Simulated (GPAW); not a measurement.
## O K ELNES/XANES of Bi2TeO2 (C2) from DFT

What does one-electron theory with a core hole give for the O K edge of Bi2TeO2 (C2)?

Main program and level: GPAW 26.7.0; X-ray absorption from dipole matrix elements to empty bands, plane-wave PAW LDA, without spin-orbit coupling.

### Step 1. The starting structure

It takes space group Fmm2 (No. 42, orthorhombic). The conventional cell has a = 5.641 Å, b = 12.746 Å, c = 5.641 Å, α = 90.00°, β = 90.00°, γ = 90.00°. Nearest to Bi lie 4 O at 2.34 Å and 4 Te at 3.42 to 3.45 Å. Nearest to Te lie 8 Bi at 3.42 to 3.45 Å. Nearest to O lie 4 Bi at 2.34 Å. Farther neighbours and most contacts between anions are not listed. That group holds within 0.01 Å; judged at 0.001 Å it is C2 (No. 5).

### Step 2. The field without a hole

The ground state comes first: it tells whether the system has a gap, which decides how the excited electron is treated.

File scf.py:

```python
import numpy as np
from ase import Atoms
from ase.parallel import parprint, paropen
from gpaw import GPAW, PW, FermiDirac, Mixer, MixerDif, setup_paths
from gpaw.test import gen
setup_paths.insert(0, '.')
gen('O', name='nch1s', xcname='LDA', corehole=(1, 0, 0), write_xml=True)
from gpaw.mpi import world
world.barrier()

atoms = Atoms('Bi2TeO2',
    cell=[[2.82056338, -2.82048611, 0],
     [2.82056338, 2.82048611, 0],
     [-2.81149471, 0, 6.37278974]],
    scaled_positions=[[0.34474649, 0.34671675, 0.69213103],
     [0.65328325, 0.65525351, 0.30786897],
     [0.99558864, 0.00441136, 0],
     [0.24803162, 0.75196838, 0.5],
     [0.74818802, 0.25181198, 0.5]],
    pbc=True)
atoms.calc = calc = GPAW(legacy_gpaw=True, mode=PW(500), xc='LDA', setups={3: 'nch1s'},
    kpts={'size': (7, 7, 4), 'gamma': True}, occupations=FermiDirac(0.05),
    charge=0, mixer=Mixer(0.1, 5, 50), maxiter=150,
    convergence={'density': 0.0001}, txt='scf.txt')
energy = atoms.get_potential_energy() + calc.get_reference_energy()
ef = calc.get_fermi_level()
out = dict(energy=energy, fermi=ef, forces=atoms.get_forces().tolist())
parprint(f'all-electron energy {energy:.4f} eV, Fermi level {ef:.4f} eV')
ev = np.array([[calc.get_eigenvalues(k, s) for k in range(len(calc.get_ibz_k_points()))] for s in range(calc.get_number_of_spins())])
out['homo'], out['lumo'], out['counts'] = ev[ev < ef].max(), ev[ev > ef].min(), sorted(set((ev < ef).sum((0, 2)).tolist()))
out['filled'] = (ev[:, 0] < ef).sum(1).tolist()
import json
with paropen('out.json', 'w') as f:
    json.dump(out, f)
```

Launch:

```
$ OMP_NUM_THREADS=1 mpirun -n 4 gpaw python scf.py
```

Numbers of over 12 decimals in the logs are rounded to 6 here.

The program printed:

```text
Input parameters:
  convergence: {density: 0.0001}
  kpts: {gamma: True,
         size: (7, 7, 4)}
  maxiter: 150
  mixer: {backend: pulay,
          beta: 0.1,
          method: separate,
          nmaxold: 5,
          weight: 50}
  mode: {ecut: 500.0,
         name: pw}
  occupations: {fixmagmom: False,
                name: fermi-dirac,
                width: 0.05}
  setups: {3: nch1s}

Initialize ...

[... PAW data sets ...]

Reference energy: -1357770.007629  # eV

Spin-paired calculation

[... convergence settings ...]
Symmetries present (total): 2
  [... symmetry matrices ...]

196 k-points: 7 x 7 x 4 Monkhorst-Pack grid + [0.000000,0.000000,1/8]
60 k-points in the irreducible part of the Brillouin zone
       k-points in crystal coordinates                weights
   0:     0.00000000    0.00000000    0.00000000          1/196
   1:     0.00000000    0.00000000    0.25000000          2/196
   2:     0.00000000    0.00000000    0.50000000          1/196
   3:     0.14285714   -0.14285714    0.00000000          2/196
   4:     0.14285714   -0.14285714    0.25000000          4/196
   5:     0.14285714   -0.14285714    0.50000000          2/196
   6:     0.14285714    0.00000000   -0.25000000          4/196
   7:     0.14285714    0.00000000    0.00000000          4/196
   8:     0.14285714    0.00000000    0.25000000          4/196
   9:     0.14285714    0.00000000    0.50000000          4/196
          ...
  59:     0.42857143    0.42857143    0.50000000          2/196

Wave functions: Plane wave expansion
  Cutoff energy: 500.000 eV
  Number of coefficients (min, max): 2565, 2588
  Pulay-stress correction: 0.000000 eV/Ang^3 (de/decut=0.000000)
  Using FFTW library
  Wavefunction extrapolation:
    Improved wavefunction reuse through dual PAW basis

Occupation numbers: Fermi-Dirac:
  width: 0.0500  # eV

Eigensolver
   Davidson(niter=2)

Densities:
  Coarse grid: 21*21*36 grid
  Fine grid: 42*42*72 grid
  Total Charge: 0.000000

Density mixing:
  Method: separate
  Backend: pulay
  Linear mixing parameter: 0.1
  old densities: 5
  Width of damping distribution: 1.1
  Damping of long wavelength oscillations: 50

[... Hamiltonian set-up ...]
Number of atoms: 5
Number of atomic orbitals: 30
Number of bands in calculation: 30
Number of valence electrons: 48
Bands to converge: occupied

... initialized

Initializing position-dependent things.

Density initialized from atomic densities
Creating initial wave functions:
  30 bands from LCAO basis set

         Bi
             O

            O   Bi

              Te

Atomic positions and initial magnetic moments

Positions:
   0 Bi     0.004393    0.005557    4.410806    ( 0.0000,  0.0000,  0.0000)
   1 Bi     2.825239    0.005557    1.961984    ( 0.0000,  0.0000,  0.0000)
   2 Te     2.820563   -2.795602    0.000000    ( 0.0000,  0.0000,  0.0000)
   3 O      1.414816    1.421347    3.186395    ( 0.0000,  0.0000,  0.0000)
   4 O      1.414816   -1.400022    3.186395    ( 0.0000,  0.0000,  0.0000)

Unit cell:
           periodic     x           y           z      points  spacing
  1. axis:    yes    2.820563   -2.820486    0.000000    21     0.1813
  2. axis:    yes    2.820563    2.820486    0.000000    21     0.1813
  3. axis:    yes   -2.811495    0.000000    6.372790    36     0.1770

  Lengths:   3.988824   3.988824   6.965411
  Angles:  106.583840 106.583840  89.998430

Effective grid spacing dv^(1/3) = 0.1855

iter:   1   -33.924386
iter:   2   -31.881873   -1.36  -1.02
iter:   3   -30.602275   -1.43  -1.14
iter:   4   -30.643388   -2.12  -1.41
iter:   5   -30.622218   -3.60  -1.60
iter:   6   -30.632149c  -4.51  -1.61
iter:   7   -30.424928   -2.16  -1.60
iter:   8   -30.417786   -3.33  -2.39
iter:   9   -30.415129c  -4.23  -2.64
iter:  10   -30.415144c  -5.92  -2.93
iter:  11   -30.415246c  -5.15  -2.87
iter:  12   -30.415274c  -5.68  -3.34
iter:  13   -30.415282c  -7.09  -3.48
iter:  14   -30.415263c  -6.30  -3.44
iter:  15   -30.415270c  -5.93  -3.43
iter:  16   -30.415277c  -6.41  -3.74
iter:  17   -30.415261c  -6.90  -3.79
iter:  18   -30.415253c  -7.40c -3.85
iter:  19   -30.415255c  -6.86  -3.95
iter:  20   -30.415256c  -8.08c -4.52c

Converged after 20 iterations.

Dipole moment: (-0.000000, -0.724716, -0.000000) |e|*Ang

Energy contributions relative to reference atoms: (reference = -1357770.007629)

Kinetic:        +53.287489
Potential:      -49.546082
External:        +0.000000
XC:             -31.207243
Entropy (-ST):   -0.004241
Local:           -2.947300
SIC:             +0.000000
--------------------------
Free energy:    -30.417377
Extrapolated:   -30.415256

Showing only first 2 kpts
 Kpt  Band  Eigenvalues  Occupancy
  0    22      6.16956    2.00000
  0    23      6.17109    2.00000
  0    24      7.17376    1.99019
  0    25     10.70873    0.00000

  1    22      6.38199    2.00000
  1    23      6.38336    2.00000
  1    24      7.50302    0.43747
  1    25      9.88448    0.00000

Fermi level: 7.43937

No gap
No difference between direct/indirect transitions

Forces in eV/Ang:
  0 Bi   -0.00138   -0.00229   -0.15935
  1 Bi    0.00138   -0.00229    0.15935
  2 Te    0.00000   -0.01462    0.00000
  3 O     0.00000    0.01334    0.00000
  4 O     0.00000    0.00593    0.00000
Scalar-relativistic atomic LDA calculation for O (Oxygen, Z=8)
Core hole in 1s state (1s occupation: 2.0)
300 radial gridpoints.
|------------------------------------------------|
|------------------------------------------------|
[... the atom generator's iteration count ...]

Energy contributions:
-------------------------
Kinetic:      +74.266897
XC:            -7.772280
Potential:   -141.018865
-------------------------
Total:        -74.524248

state      eigenvalue         ekin         rmax
-----------------------------------------------
1s^2.0 :   -18.772897    28.821965        0.130
2s^2.0 :    -0.872866     3.204810        0.874
2p^4.0 :    -0.337925     2.553337        0.813
-----------------------------------------------
(units: Bohr and Hartree)

Generating PAW setup
Kinetic energy of the core from tauc = 57.689706
Cutoffs:
rc(s)=1.300
rc(p)=1.130
rc(d)=1.170
rc(vbar)=1.300
rc(comp)=1.260
rc(nct)=1.300

Kinetic energy of the core states: 57.643930
Charge: 0.0
Core electrons: 2.0
Valence electrons: 6.0
Pseudo-core charge: 0.000776
Shape function alpha=6.299
Pseudo-electron charge 5.666261
state    eigenvalue         norm
--------------------------------
2s(2) :    -0.872866     1.079797
*s    :     0.127134
2p(4) :    -0.337925     0.876472
*p    :     0.662075
*d    :     0.000000
--------------------------------

Diagonalizing with gridspacing h=0.050

state   all-electron     PAW
-------------------------------
2s:      -0.872866    -0.873954
2p:      -0.337925    -0.341740
*d:                    0.050276
*f:                    0.077289
-------------------------------
all-electron energy -1357800.4229 eV, Fermi level 7.4394 eV
```

Run time: 30 s. Hardware: 4 MPI ranks of Arm Neoverse V2, shared host; peak memory 0.22 GiB; 2 min of CPU time.

The mesh shows no gap, so the system is treated as a metal and the core electron is put at the Fermi level (neutral cell).

### Step 3. Supercell without a hole, the energy reference

The photon energy needs a difference of total energies, so the cell and mesh of the coming hole run are first run without a hole.

File scf.py:

```python
import numpy as np
from ase import Atoms
from ase.parallel import parprint, paropen
from gpaw import GPAW, PW, FermiDirac, Mixer, MixerDif, setup_paths
from gpaw.test import gen
setup_paths.insert(0, '.')
gen('O', name='nch1s', xcname='LDA', corehole=(1, 0, 0), write_xml=True)
from gpaw.mpi import world
world.barrier()

atoms = Atoms('Bi8Te4O8',
    cell=[[2.82963204, 0, 6.37278974],
     [5.64112676, 5.64097222, 0],
     [-5.64112676, 5.64097222, 0]],
    scaled_positions=[[0.69213103, 0.82729286, 0.17369227],
     [0.69213103, 0.82729286, 0.67369227],
     [0.69213103, 0.32729286, 0.17369227],
     [0.69213103, 0.32729286, 0.67369227],
     [0.30786897, 0.17369227, 0.82729286],
     [0.30786897, 0.17369227, 0.32729286],
     [0.30786897, 0.67369227, 0.82729286],
     [0.30786897, 0.67369227, 0.32729286],
     [0, 0.00220568, 0.50220568],
     [0, 0.00220568, 0.00220568],
     [0, 0.50220568, 0.50220568],
     [0, 0.50220568, 0.00220568],
     [0.5, 0.12598419, 0.12598419],
     [0.5, 0.12598419, 0.62598419],
     [0.5, 0.62598419, 0.12598419],
     [0.5, 0.62598419, 0.62598419],
     [0.5, 0.87590599, 0.87590599],
     [0.5, 0.87590599, 0.37590599],
     [0.5, 0.37590599, 0.87590599],
     [0.5, 0.37590599, 0.37590599]],
    pbc=True)
atoms.calc = calc = GPAW(legacy_gpaw=True, mode=PW(500), xc='LDA', setups={12: 'nch1s'},
    kpts={'size': (3, 2, 2), 'gamma': True}, occupations=FermiDirac(0.1),
    charge=0, mixer=Mixer(0.1, 5, 50), maxiter=150,
    convergence={'density': 0.0001}, txt='scf.txt')
energy = atoms.get_potential_energy() + calc.get_reference_energy()
ef = calc.get_fermi_level()
out = dict(energy=energy, fermi=ef, forces=atoms.get_forces().tolist())
parprint(f'all-electron energy {energy:.4f} eV, Fermi level {ef:.4f} eV')
ev = np.array([[calc.get_eigenvalues(k, s) for k in range(len(calc.get_ibz_k_points()))] for s in range(calc.get_number_of_spins())])
out['homo'], out['lumo'], out['counts'] = ev[ev < ef].max(), ev[ev > ef].min(), sorted(set((ev < ef).sum((0, 2)).tolist()))
out['filled'] = (ev[:, 0] < ef).sum(1).tolist()
import json
with paropen('out.json', 'w') as f:
    json.dump(out, f)
```

The program printed:

```text
Input parameters:
  convergence: {density: 0.0001}
  kpts: {gamma: True,
         size: (3, 2, 2)}
  maxiter: 150
  mixer: {backend: pulay,
          beta: 0.1,
          method: separate,
          nmaxold: 5,
          weight: 50}
  mode: {ecut: 500.0,
         name: pw}
  occupations: {fixmagmom: False,
                name: fermi-dirac,
                width: 0.1}
  setups: {12: nch1s}

Initialize ...

[...]
2s(2) :    -0.872866     1.079797
*s    :     0.127134
2p(4) :    -0.337925     0.876472
*p    :     0.662075
*d    :     0.000000
--------------------------------

Diagonalizing with gridspacing h=0.050

state   all-electron     PAW
-------------------------------
2s:      -0.872866    -0.873954
2p:      -0.337925    -0.341740
*d:                    0.050276
*f:                    0.077289
-------------------------------
all-electron energy -5431201.4340 eV, Fermi level 7.4410 eV
[key lines of the parts left out:]
Converged after 18 iterations.
Dipole moment: (0.000000, -2.897588, -0.000000) |e|*Ang
Free energy:   -121.452992
Fermi level: 7.44103
```

It took 77 s on 4 MPI ranks; peak memory 0.34 GiB.

Reference energy: -5431201.434 eV with the cores included.

(Part 1 of 3 ends here.)

[Banner, clock and machine lines of the logs are left out without a mark of their own.]

[Logs are printed without paths, hosts, clocks, repeated set-up lines and the standing remarks that a program may print on its own settings, such as how far it seeks lower states.]

[Hosts, paths, dates, database ids (printed as entryN), source tags and the programs' standing remarks are cut or masked in the printed files.]

[Lists of maxima count a maximum above −3 eV only where it reaches 4 % of the highest in the window and stands out from its surroundings by 2 % of it (1.5 % where it reaches 55 %); shoulders and weaker maxima are passed over, and of the rest the first, up to two pre-edge ones and the few strongest are named.]
